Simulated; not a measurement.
**ScFeGe: parallel and opposed starts**

Does ScFeGe prefer parallel or opposed moments?

Main program and level: unnamed code; PBE; plane-wave spin-polarised DFT, collinear, PAW, self-consistent single point; PAW set soft_1.

**1. Set-up**

The structure is hexagonal, space group P-62m (No. 189). The conventional cell has a = 6.585 Å, b = 6.585 Å, c = 3.952 Å, α = 90.00°, β = 90.00°, γ = 120.00°. Nearest to Sc lie 5 Ge at 2.74 to 2.80 Å and 6 Fe at 3.06 to 3.09 Å. Nearest to Fe lie 4 Ge at 2.49 to 2.61 Å and 2 Fe at 2.62 Å and 6 Sc at 3.06 to 3.09 Å. Nearest to Ge lie 6 Fe at 2.49 Å and 3 Sc at 2.74 Å. Ge has 3 Fe at 2.61 Å and 6 Sc at 2.80 Å nearest. Farther neighbours are not listed.

**2. Run 1 (ferro +++)**

The first start has every moment pointing the same way.

File input.yaml:

```yaml
crystal:
  lattice:
    - [6.5852007981, 0.0, 0.0]
    - [-3.2926003991, 5.7029511802, 0.0]
    - [0.0, 0.0, 3.95167433]
  atoms:
    - { symbol: Sc, position: [0.58396916, 0.0, 0.5] }
    - { symbol: Sc, position: [0.41603084, 0.41603084, 0.5] }
    - { symbol: Sc, position: [0.0, 0.58396916, 0.5] }
    - { symbol: Fe, position: [0.22949099, 0.0, 0.0], spin: 2.8 }
    - { symbol: Fe, position: [0.77050901, 0.77050901, 0.0], spin: 2.8 }
    - { symbol: Fe, position: [0.0, 0.22949099, 0.0], spin: 2.8 }
    - { symbol: Ge, position: [0.0, 0.0, 0.5] }
    - { symbol: Ge, position: [0.33333333, 0.66666667, 0.0] }
    - { symbol: Ge, position: [0.66666667, 0.33333333, 0.0] }
magnetization:
  spin_polarized: true
kpoints:
  mp_grid: { grid: [8, 8, 8] }
hamiltonian:
  xc: pbe
  pseudopotentials: { kind: paw, paw: { folder: soft_1 } }
scf:
  occupations: { method: fermi_dirac, width: 0.05 }
  lower_state_search: "off"
checkpoint:
  write: ground.run
  compress: false
  write_wavefunctions: false
  write_every: 100000
```

On the command line:

```bash
dft run input.yaml --threads 8 --pin off --max-ram 15360MiB --backend cpu --events-out ev --progress --plain --runs-dir out
```

Numbers of over 12 decimals in the logs are rounded to 6 here.

The log of the run:

```text
Engine: dft, aarch64-unknown-linux-gnu
Pseudopotentials: kind: paw
Pseudopotential: Sc, paw, valence charge 11, recommended cutoff 420 eV (normal), soft_1/Sc.paw
Pseudopotential: Fe, paw, valence charge 16, recommended cutoff 420 eV (normal), soft_1/Fe.paw
Pseudopotential: Ge, paw, valence charge 14, recommended cutoff 420 eV (normal), soft_1/Ge.paw
Functional definition: PBE
  parameter kappa = 0.804
  parameter beta = 0.066725
  exchange = pbe_x(kappa = kappa, mu = beta*pi^2/3)
  correlation = pbe_c(beta = beta)
Crystal: 9 atoms, lattice volume = 148.405 Å³
Basis set: ecut = 420 eV, 2857 PW (Γ)
Bands: 79, of which v1, the nominal top of the filled ones, is band 62 counted from 1 (61 counted from 0)
Symmetry: 12 space group operations
Space group: P-62m (ITA 189), of the structure as read, at distance tolerance 5.3e-5 Å
Magnetic group: BNS 189.221 (UNI 1451), of the structure as read, at distance tolerance 5.3e-5 Å
k-points: 50 of 512 (time reversal used)
Non-local potential: Sc, projectors of the file, l = 0: 3, l = 1: 2, l = 2: 3, l = 3: 1
Non-local potential: Fe, projectors of the file, l = 0: 3, l = 1: 2, l = 2: 3, l = 3: 1
Non-local potential: Ge, projectors of the file, l = 0: 2, l = 1: 2, l = 2: 3, l = 3: 1
PAW form: soft (Blöchl's): semilocal exchange-correlation on the pseudo side does not see the compensation charge
PAW one-centre angular grid: Sc, 590 points (default); XC on 64 Gauss nodes
PAW one-centre angular grid: Fe, 590 points (default); XC on 64 Gauss nodes
PAW one-centre angular grid: Ge, 590 points (default); XC on 64 Gauss nodes
Initial density: superposition of atomic densities (chi_scale 0.1, normalization cell)
Starting moments: Σ|m| = 8.4 μB on 3 of 9 sites
Initial wavefunctions: pseudopotential atomic-orbital guess
Functional: x = pbe(κ = 0.804, μ = 0.219515), c = pbe(β = 0.066725)
SCF iter   1: F=—  HF=-32739.969441 eV  |F-HF|=—  |Δ(HF+E_count)|=         —  Δρ=7.44e-2 (↑2.63e-2 ↓7.44e-2)  dr2=1.61e1  dr2_m=2.37e0  M=5.419 μB ∫|m|=6.302 μB  β_m=0.30  ethr=3.10e-3  ⟨swp⟩=5.7  Hψ=25141  notcnv=0  defer=12
preconditioner: auto → Kerker (q_TF=auto, 2.644 Å⁻¹)  [metal: Δε(μ)=0.004 eV  Ē_g=16.803 eV  σ=0.050 eV  W_gap=0.02  n_scr=44 (ndim 8)  ℏωp=29.4 eV  f_vac=0.000  D(μ)=10.94/eV (n_scr^D=112)]
spin=Collinear: Kerker preconditioning applied to the charge; magnetization (m = ρ↑ − ρ↓) channel mixes plain (no charge-response kernel on spin).
SCF iter   2: F=—  HF=-32739.402740 eV  |F-HF|=—  |Δ(HF+E_count)|=   5.67e-1  Δρ=4.40e-2 (↑4.40e-2 ↓2.47e-2)  dr2=4.74e0  dr2_m=2.33e-1  M=6.511 μB ∫|m|=7.636 μB  β_m=0.30  ethr=3.10e-3  ⟨swp⟩=2.9  Hψ=12153  notcnv=0  defer=696
SCF iter   3: F=—  HF=-32739.024942 eV  |F-HF|=—  |Δ(HF+E_count)|=   3.78e-1  Δρ=2.27e-2 (↑1.83e-2 ↓2.27e-2)  dr2=2.22e0  dr2_m=3.70e-1  M=5.850 μB ∫|m|=7.080 μB  β_m=0.30  ethr=3.10e-3  ⟨swp⟩=2.0  Hψ=10781  notcnv=0  defer=620
SCF iter   4: F=—  HF=-32738.802770 eV  |F-HF|=—  |Δ(HF+E_count)|=   2.22e-1  Δρ=1.02e-2 (↑8.31e-3 ↓1.02e-2)  dr2=4.87e-1  dr2_m=2.83e-2  M=6.297 μB ∫|m|=7.698 μB  β_m=1.00  ethr=1.80e-3  ⟨swp⟩=2.9  Hψ=12466  notcnv=0  defer=598
SCF iter   5: F=—  HF=-32738.825669 eV  |F-HF|=—  |Δ(HF+E_count)|=   2.29e-2  Δρ=5.77e-3 (↑4.13e-3 ↓5.77e-3)  dr2=1.36e-1  dr2_m=1.90e-2  M=5.995 μB ∫|m|=7.598 μB  β_m=0.30  ethr=3.96e-4  ⟨swp⟩=2.9  Hψ=13857  notcnv=0  defer=585
SCF iter   6: F=—  HF=-32738.818268 eV  |F-HF|=—  |Δ(HF+E_count)|=   7.40e-3  Δρ=2.17e-3 (↑1.40e-3 ↓2.17e-3)  dr2=1.98e-3  dr2_m=3.71e-3  M=6.029 μB ∫|m|=7.672 μB  β_m=1.00  ethr=1.11e-4  ⟨swp⟩=2.1  Hψ=10755  notcnv=0  defer=585
SCF iter   7: F=—  HF=-32738.825846 eV  |F-HF|=—  |Δ(HF+E_count)|=   7.58e-3  Δρ=2.05e-3 (↑7.94e-4 ↓2.05e-3)  dr2=1.17e-2  dr2_m=1.20e-3  M=5.950 μB ∫|m|=7.645 μB  β_m=0.30  ethr=1.61e-6  ⟨swp⟩=2.0  Hψ=13965  notcnv=0  defer=580
SCF iter   8: F=—  HF=-32738.826550 eV  |F-HF|=—  |Δ(HF+E_count)|=   7.04e-4  Δρ=7.14e-4 (↑6.46e-4 ↓7.14e-4)  dr2=1.96e-4  dr2_m=5.73e-4  M=5.950 μB ∫|m|=7.656 μB  β_m=0.30  ethr=1.61e-6  ⟨swp⟩=2.0  Hψ=13279  notcnv=0  defer=580
Mixer restart at iter 8: flushing history
spin-set hold released at iteration 8 (site moments contracting): the magnetisation degrees of freedom join the quasi-Newton model from the next iteration; the mixer history was flushed
SCF iter   9: F=—  HF=-32738.827241 eV  |F-HF|=—  |Δ(HF+E_count)|=   6.90e-4  Δρ=9.24e-4 (↑6.57e-4 ↓9.24e-4)  dr2=3.89e-4  dr2_m=8.09e-4  M=5.932 μB ∫|m|=7.642 μB  β_m=0.59  ethr=1.60e-7  ⟨swp⟩=2.0  Hψ=11205  notcnv=0  defer=580
SCF iter  10: F=—  HF=-32738.829708 eV  |F-HF|=—  |Δ(HF+E_count)|=   2.47e-3  Δρ=1.61e-3 (↑1.61e-3 ↓1.15e-3)  dr2=1.17e-2  dr2_m=1.40e-4  M=5.901 μB ∫|m|=7.624 μB  β_m=0.33  ethr=1.60e-7  ⟨swp⟩=2.4  Hψ=13867  notcnv=0  defer=580  recentre
SCF iter  11: F=—  HF=-32738.828642 eV  |F-HF|=—  |Δ(HF+E_count)|=   1.07e-3  Δρ=1.03e-3 (↑5.04e-4 ↓1.03e-3)  dr2=7.65e-4  dr2_m=7.74e-4  M=5.884 μB ∫|m|=7.600 μB  β_m=0.66  ethr=1.60e-7  ⟨swp⟩=2.2  Hψ=14273  notcnv=0  defer=554
SCF iter  12: F=—  HF=-32738.829230 eV  |F-HF|=—  |Δ(HF+E_count)|=   5.89e-4  Δρ=3.19e-4 (↑1.09e-4 ↓3.19e-4)  dr2=1.24e-4  dr2_m=5.83e-5  M=5.822 μB ∫|m|=7.540 μB  β_m=0.67  ethr=1.60e-7  ⟨swp⟩=2.0  Hψ=13671  notcnv=0  defer=549
SCF iter  13: F=—  HF=-32738.829231 eV  |F-HF|=—  |Δ(HF+E_count)|=   1.21e-6  Δρ=1.84e-4 (↑3.93e-5 ↓1.84e-4)  dr2=8.63e-5  dr2_m=9.07e-6  M=5.813 μB ∫|m|=7.528 μB  β_m=0.71  ethr=1.00e-7  ⟨swp⟩=2.0  Hψ=10960  notcnv=0  defer=549
SCF iter  14: F=—  HF=-32738.829210 eV  |F-HF|=—  |Δ(HF+E_count)|=   2.18e-5  Δρ=9.65e-5 (↑3.00e-5 ↓9.65e-5)  dr2=2.62e-5  dr2_m=2.09e-6  M=5.812 μB ∫|m|=7.526 μB  β_m=0.86  ethr=7.02e-8  ⟨swp⟩=2.0  Hψ=8548  notcnv=0  defer=549
SCF iter  15: F=—  HF=-32738.829211 eV  |F-HF|=—  |Δ(HF+E_count)|=   1.79e-6  Δρ=3.42e-5 (↑2.04e-5 ↓3.42e-5)  dr2=4.51e-6  dr2_m=1.15e-7  M=5.813 μB ∫|m|=7.526 μB  β_m=0.93  ethr=2.13e-8  ⟨swp⟩=2.0  Hψ=9082  notcnv=0  defer=549
SCF iter  16: F=—  HF=-32738.829211 eV  |F-HF|=—  |Δ(HF+E_count)|=   1.74e-8  Δρ=9.90e-6 (↑6.83e-6 ↓9.90e-6)  dr2=3.53e-7  dr2_m=1.23e-8  M=5.813 μB ∫|m|=7.526 μB  β_m=0.84  ethr=3.67e-9  ⟨swp⟩=1.3  Hψ=7453  notcnv=0  defer=549
SCF iter  17: F=—  HF=-32738.829211 eV  |F-HF|=—  |Δ(HF+E_count)|=   1.10e-8  Δρ=6.55e-6 (↑2.98e-6 ↓6.55e-6)  dr2=1.43e-7  dr2_m=6.63e-9  M=5.812 μB ∫|m|=7.525 μB  β_m=0.92  ethr=2.87e-10  ⟨swp⟩=2.3  Hψ=12451  notcnv=0  defer=549
SCF iter  18: F=—  HF=-32738.829211 eV  |F-HF|=—  |Δ(HF+E_count)|=   4.18e-9  Δρ=5.67e-6 (↑2.95e-6 ↓5.67e-6)  dr2=1.26e-7  dr2_m=3.20e-9  M=5.812 μB ∫|m|=7.525 μB  β_m=0.93  ethr=8.13e-11  ⟨swp⟩=2.0  Hψ=13793  notcnv=0
SCF iter  19: F=-32738.829211 eV  HF=-32738.829211 eV  |F-HF|=4.05e-9  |Δ(HF+E_count)|=   7.91e-9  Δρ=1.06e-6 (↑4.39e-7 ↓1.06e-6)  dr2=3.16e-9  dr2_m=2.37e-10  M=5.812 μB ∫|m|=7.525 μB  ethr=8.13e-11  ⟨swp⟩=1.0  Hψ=16916  notcnv=0
SCF 1 converged in 19 iterations: F = -32738.829211 eV  dr2 = 3.16e-9
  greatest PAW one-centre occupation: 1.001 electrons in one spin orbital (limit 2), on the Fe atom at site 3 (counted from 0), in its partial waves of l = 1
SCF converged after 19 iterations
Magnetization: 5.8122 μB (64.4061 up, 58.5939 down)
Absolute magnetization: 7.5291 μB (∫|ρ↑−ρ↓|, with the PAW one-centre terms)
Spin contamination: 0.5451 ħ² per cell (⟨S²⟩ above its minimum at these occupations)
Per-site moments (μB) at R_I (Å): [(-0.101292, 1.130104), (-0.101292, 1.130104), (-0.101292, 1.130104), (2.124928, 1.026105), (2.124928, 1.026105), (2.124928, 1.026105), (-0.040679, 1.026105), (-0.019458, 1.074637), (-0.019458, 1.074637)]
Free energy (F): -32738.829211 eV
Harris-Foulkes:  -32738.829211 eV  (|F-HF|=4.05e-9)
Internal energy: -32738.749992 eV  (E = F + TS)
E sigma→0 (E₀):  -32738.789602 eV
Entropy (-TS):   -0.079219 eV (-8.802 meV/atom)
Fermi energy:    13.051210 eV
--- Per-component energies (eV) ---
  E_band       = -1522.446588
  E_kinetic    = 1892.280926
  E_local      = -16264.612070  (includes V_loc(G=0)·N_el)
  E_nonlocal   = 1951.737350
  E_hartree    = 7105.339416
  E_xc         = -806.107020
  E_vxc        = -940.736228  (∫ρ·V_xc dr)
  E_paw        = -13159.568930  (= ΣΔE_a)
  E_vpaw       = -2371.797502  (= ΣTr[D̂ρ^β])
  E_aug_tail   = -0.002800  (compensation charges beyond the density's cutoff)
  E_ewald      = -13457.816864
  E_smearing   = -0.079219  (= −TS)
  E_closure    = 0.000000  (closes the sum)
  Σ components = -32738.829211   (vs F -32738.829211, Δ=0.00e0)
```

Elapsed: 53 s, on 8 threads of Arm Neoverse N1, shared host; peak memory 1.2 GiB.

Site moment by atom:

```tsv
atom	site moment (μB)
Sc1	-0.10
Sc2	-0.10
Sc3	-0.10
Fe4	2.12
Fe5	2.12
Fe6	2.12
Ge7	-0.04
Ge8	-0.02
Ge9	-0.02
```

The run ends ferromagnetic, with moments up to 2.12 μB.

**3. Order 2, typed as ferri ++−**

Now an order with opposed moments, at the same cutoff and smearing.

Edit input.yaml of step 2 so:

```diff
@@ -11,3 +11,3 @@
     - { symbol: Fe, position: [0.77050901, 0.77050901, 0.0], spin: 2.8 }
-    - { symbol: Fe, position: [0.0, 0.22949099, 0.0], spin: 2.8 }
+    - { symbol: Fe, position: [0.0, 0.22949099, 0.0], spin: -2.8 }
     - { symbol: Ge, position: [0.0, 0.0, 0.5] }
```

The log of the run:

```text
[...]
Crystal: 9 atoms, lattice volume = 148.405 Å³
Basis set: ecut = 420 eV, 2857 PW (Γ)
Bands: 79, of which v1, the nominal top of the filled ones, is band 62 counted from 1 (61 counted from 0)
Symmetry: 4 space group operations
[...]
k-points: 105 of 512 (time reversal used)
[...]
Starting moments: Σ|m| = 8.4 μB on 3 of 9 sites
[...]
SCF iter   1: F=—  HF=-32739.966859 eV  |F-HF|=—  |Δ(HF+E_count)|=         —  Δρ=6.66e-2 (↑5.43e-2 ↓6.66e-2)  dr2=1.79e1  dr2_m=2.90e0  M=1.781 μB ∫|m|=5.991 μB  β_m=0.30  ethr=3.10e-3  ⟨swp⟩=5.4  Hψ=51824  notcnv=0  defer=232
[...]
SCF iter  23: F=-32738.745022 eV  HF=-32738.745022 eV  |F-HF|=8.33e-9  |Δ(HF+E_count)|=   4.12e-9  Δρ=1.61e-6 (↑9.76e-7 ↓1.61e-6)  dr2=8.93e-9  dr2_m=7.21e-10  M=2.040 μB ∫|m|=6.709 μB  ethr=8.13e-11  ⟨swp⟩=2.0  Hψ=29368  notcnv=0
SCF 1 converged in 23 iterations: F = -32738.745022 eV  dr2 = 8.93e-9
[...]
SCF converged after 23 iterations
Magnetization: 2.0399 μB (62.5200 up, 60.4800 down)
Absolute magnetization: 6.7220 μB (∫|ρ↑−ρ↓|, with the PAW one-centre terms)
[...]
Per-site moments (μB) at R_I (Å): [(-0.038011, 1.130104), (-0.038011, 1.130104), (-0.017032, 1.130104), (2.013496, 1.026105), (2.013496, 1.026105), (-1.827241, 1.026105), (-0.00930269, 1.026105), (-0.00735622, 1.074637), (-0.00735622, 1.074637)]
Free energy (F): -32738.745022 eV
[...]
Internal energy: -32738.670824 eV  (E = F + TS)
E sigma→0 (E₀):  -32738.707923 eV
Entropy (-TS):   -0.074198 eV (-8.244 meV/atom)
Fermi energy:    12.964628 eV
[...]
```

It took 1.9 min on 8 threads; peak memory 1.9 GiB; 15 min of CPU time.

Site moment by atom:

```tsv
atom	site moment (μB)
Sc1	-0.04
Sc2	-0.04
Sc3	-0.02
Fe4	2.01
Fe5	2.01
Fe6	-1.83
Ge7	-0.01
Ge8	-0.01
Ge9	-0.01
```

The run ends ferrimagnetic, with moments up to 2.01 μB, 9.35 meV an atom above the first run in free energy.

**4. The states side by side**

Lowest of the starts tried; no proof of the ground state. Ranking, by row:

```tsv
typed order	final state	order kept	energy over the lowest (meV an atom)	energy (meV a magnetic atom)	largest moment (μB)	net moment (μB a cell)	atoms
ferro +++	ferromagnetic	yes	0	0	2.125	5.812	9
ferri ++-	ferrimagnetic	yes	9.354	28.06	2.014	2.04	9
```

**5. Results**

```yaml
lowest_state_found: ferromagnetic (typed ferro +++)
largest_site_moment_in_that_state: 2.12 μB
net_moment_a_cell_in_that_state: 5.81 μB
next_state: ferrimagnetic, 28.1 meV a magnetic atom higher
```

**Reading.** Of the runs that finished, the ferromagnetic state from the start «ferro +++» lies lowest, with moments up to 2.12 μB, 28 meV a magnetic atom below the next, a ferrimagnetic state. A coupling run on the lowest state with moments reads a negative rotation (-48 meV a cell at q = (0.00, -0.50, 0.38) of its cell, a point of a coarse mesh), so another order, collinear or not, may lie lower; for orders in the ranking the self-consistent energies outweigh this reading.

Caveats: Only free energies at a smearing of 0.05 eV are compared; with states at the Fermi level the differences shift at zero width. Only the starts of this study were tried, which is no proof of the ground state: further patterns and wavevectors are not in the ranking. The cell is a computed entry of a database, at its computed volume; whether it is the phase that this substance takes at low temperature was not checked, so the results belong to this structure alone. The program's own search for lower states was off in the run that this rests on.

[Logs and program files are shortened in this print: banners, set-up blocks, solver, clock and traceback lines can be left out without a mark of their own.]

[Logs are printed without paths, hosts, clocks, repeated set-up lines and the standing remarks that a program may print on its own settings, such as how far it seeks lower states.]

[Hosts, paths, dates, database ids (printed as entryN), source tags and the programs' standing remarks are cut or masked in the printed files.]

[Where a cell is said to come from a database of computed structures, the database is the Materials Project.]
